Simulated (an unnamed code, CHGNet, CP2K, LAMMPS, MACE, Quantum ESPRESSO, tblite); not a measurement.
# How stiff is amorphous 35La2O3-65GeO2 (mol %) (96 atoms)? Programs compared

How stiff is amorphous 35La2O3-65GeO2 (mol %) (96 atoms) under an even change of volume, and do other programs and learned potentials give the same pressure and slope as plane waves?

The results are calculated values.

### Step 1. The structure

The cell holds 96 atoms (18 La, 17 Ge and 61 O), with edges of 11.52, 11.52 and 11.52 Å. Recipe: 96 atoms (18 Nd, 17 Ge, 61 O) placed at random at 5.25 g/cm³, melted at 5000 K for 10 ps at fixed volume with the Morse and Coulomb pair potential with partial charges (Pedone, Malavasi, Menziani, Cormack and Segre, J. Phys. Chem. B 110, 11780 (2006)). Quenched from 5000 K to 300 K at 50 K/ps and fixed volume, held 10 ps at zero pressure, then minimised at fixed cell. Then Nd was replaced by La and the cell scaled by 1.016 (the potential has no terms for the new elements, so the cell is a start for a DFT relaxation). Then the atoms were relaxed with MACE MPA-0 medium in the fixed cell.

Bonds by pair of elements; cutoffs follow the first minimum of g(r), held within bounds set by covalent radii, and pairs that aren't listed don't count as bonded:

```csv
pair A-B,cutoff (Å),bonds,mean length (Å),spread (Å),shortest (Å),B about A,A about B
O-La,3.33,127,2.57,0.228,2.16,2.08,7.06
O-Ge,2.27,73,1.83,0.091,1.73,1.20,4.29
```

### Step 2. The reference input

Quantum ESPRESSO 7.5: Kohn-Sham DFT, PBE, SSSP efficiency 1.3.0 pseudopotentials, plane waves. Its input, pw.in, for the unchanged cell:

```
&control
  calculation = 'scf'
  pseudo_dir = './pseudo'
  outdir = './tmp'
  disk_io = 'none'
  tprnfor = .true.
  tstress = .true.
/
&system
  ibrav = 0
  nat = 96
  ntyp = 3
  ecutwfc = 60
  ecutrho = 480
  nosym = .true.
  occupations = 'smearing'
  smearing = 'fd'
  degauss = 0.003675
/
&electrons
  conv_thr = 4.8e-07
  electron_maxstep = 100
  mixing_beta = 0.4
  mixing_mode = 'plain'
  diagonalization = 'david'
/
ATOMIC_SPECIES
La 138.905 La.upf
Ge 72.630 Ge.upf
O 15.999 O.upf
CELL_PARAMETERS angstrom
11.52468 0.00000 0.00000
0.00000 11.52468 0.00000
0.00000 0.00000 11.52468
ATOMIC_POSITIONS crystal
La 0.14934 0.67735 0.30194
La 0.40503 0.49837 0.19053
La 0.75107 0.29489 0.90288
La 0.54166 0.03317 0.11548
[... 90 atom lines left out ...]
O 0.77382 0.75348 0.32605
O 0.56588 0.41246 0.32580
K_POINTS gamma
```

```console
$ OMP_NUM_THREADS=1 mpirun -np 4 pw.x -in pw.in > output.txt
```

It took 16 min on 4 MPI ranks of Arm Neoverse V1, shared host; peak memory 10 GiB; 62 min of CPU time.

It converged with an r.m.s. force component of 0.078 eV/Å and a pressure of -1.8 GPa.

### Step 3. Programs and settings

Every level solves the same cells as single points. CPU time is summed over a level's finished runs, on a host shared with the other runs, so it is rough; the force column is the median over cells of the r.m.s. difference of force components from the reference.

| level | basis or training data | k-points | runs finished | CPU time | peak memory (GiB) | force difference (meV/Å) |
| --- | --- | --- | --- | --- | --- | --- |
| QE, PBE | plane waves, SSSP efficiency, 60/480 Ry | Γ | 3 of 3 | 3.1 h | 10 | reference |
| CP2K double zeta, PBE | DZVP-MOLOPT-SR, GTH-PBE potentials, 600 Ry | Γ | 3 of 3 | - | - | 61 |
| CP2K double zeta, PBE+D3(BJ) | DZVP-MOLOPT-SR, GTH-PBE potentials, 600 Ry | Γ | 3 of 3 | - | - | 61 |
| tblite GFN1-xTB | tight binding with its own dispersion term | Γ | 3 of 3 | - | - | 583 |
| CHGNet 0.3.0 | trained on PBE(+U) plane-wave data | - | 3 of 3 | - | - | 82 |
| MACE MPA-0 medium | trained on PBE(+U) plane-wave data | - | 3 of 3 | - | - | 79 |

The reference's own r.m.s. force component runs from 78 to 81 meV/Å over these cells. MACE MPA-0 medium relaxed the atoms, so in the cells that it relaxed its own forces are small, and its entry isn't an independent test there.

### Step 4. Pressure against volume

The cell is scaled evenly, and at each volume MACE MPA-0 medium relaxes the atoms again before the single points. The unchanged volume is 15.945 Å³ an atom. Pressures in GPa:

```csv
level,-3 %,0,+3 %
"QE, PBE",0.13,-1.80,-3.20
"CP2K double zeta, PBE",1.31,-0.69,-2.14
"CP2K double zeta, PBE+D3(BJ)",-0.70,-2.58,-3.92
tblite GFN1-xTB,-9.44,-9.76,-9.95
CHGNet 0.3.0,-0.18,-2.08,-3.50
MACE MPA-0 medium,-0.38,-2.27,-3.58
```

Energy less that of the unchanged cell at the same level, in meV an atom:

```csv
level,-3 %,+3 %
"QE, PBE",-3.27,7.89
"CP2K double zeta, PBE",-2.13,7.36
"CP2K double zeta, PBE+D3(BJ)",-8.02,12.92
tblite GFN1-xTB,-28.87,31.93
CHGNet 0.3.0,-3.62,8.22
MACE MPA-0 medium,-4.15,8.77
```

### Step 5. Moduli

From the three volumes nearest the unchanged one: B from the slope of pressure against ln V and from the curvature of the energy, the pressure that the slope of the energy implies, and the volume change at which the printed pressure crosses zero (a dash if it doesn't within the range).

```csv
level,B from pressures (GPa),B from energies (GPa),printed pressure (GPa),pressure from energies (GPa),zero pressure at (%)
"QE, PBE",55.5,51.6,-1.80,-1.87,-2.8
"CP2K double zeta, PBE",57.4,58.4,-0.69,-1.59,-1.0
"CP2K double zeta, PBE+D3(BJ)",53.6,54.7,-2.58,-3.51,-
tblite GFN1-xTB,8.6,34.2,-9.76,-10.18,-
CHGNet 0.3.0,55.4,51.4,-2.08,-1.98,-
MACE MPA-0 medium,53.3,51.6,-2.27,-2.16,-
```

As a check by hand on the reference: from -3 to +3 % the pressure falls by 3.33 GPa while ln V grows by 0.0600, a ratio of 55.5 GPa.

Gap between the highest filled and the lowest empty level on the runs' k-points, in eV:

```csv
level,-3 %,0,+3 %
"QE, PBE",3.14,3.08,2.95
"CP2K double zeta, PBE",3.09,3.01,2.88
"CP2K double zeta, PBE+D3(BJ)",3.09,3.01,2.88
```

### Step 6. What came out

The plane-wave reference (PBE) gives a bulk modulus of 55.5 GPa from its pressures, at a volume where its pressure is -1.80 GPa; that pressure crosses zero at -2.8 %. Other programs at PBE: CP2K double zeta, PBE 57.4 GPa (+4 %); its pressure lies +1.11 GPa from the reference's. Other functionals: CP2K double zeta, PBE+D3(BJ) 53.6 GPa (-3 %); its pressure lies -0.78 GPa from the reference's.

Learned potentials: CHGNet 0.3.0 55.4 GPa (+0 %) and MACE MPA-0 medium 53.3 GPa (-4 %); their pressures lie -0.47 to -0.27 GPa from the reference's. Tight binding: tblite GFN1-xTB 8.6 GPa (-84 %); its pressure lies -7.96 GPa from the reference's. The moduli are read at one volume but at unlike pressures, and a cell under tension is as a rule softer than one under compression. Moduli from the energies run from 34 to 58 GPa and part from those from pressures by as much as +296 % (tblite GFN1-xTB); they rest on small differences of energy, and for levels other than MACE MPA-0 medium they hold the work of leftover forces. The reference's gap falls as the cell grows, from 3.14 eV at -3 % to 2.95 eV at +3 %.

**Limits.** The atoms follow MACE MPA-0 medium, not each level's own minimum, so these moduli only approach relaxed ones and hang on that choice. Three points at finite strain give rough moduli, at the given volume rather than at zero pressure. Pressures at a fixed plane-wave cutoff or in a small atom-centred basis hold some basis error. The quench rate of 50 K/ps is many orders above laboratory rates, so the cell is likely richer in defects and strain than a real sample. The reference samples only Γ, in a cell whose shortest periodic width is 12 Å. Spin–orbit coupling is left out, which matters for the levels of the heavy elements. The reference isn't exact: its cutoffs and mesh weren't converged further here. Where levels are smeared, the DFT runs use Fermi–Dirac occupations at 580 K (0.05 eV), and energies are free energies.

[Logs are printed without paths, hosts, clocks, repeated set-up lines and the standing remarks that a program may print on its own settings, such as how far it seeks lower states.]

[Hosts, paths, dates, database ids (printed as entryN), source tags and the programs' standing remarks are cut or masked in the printed files.]
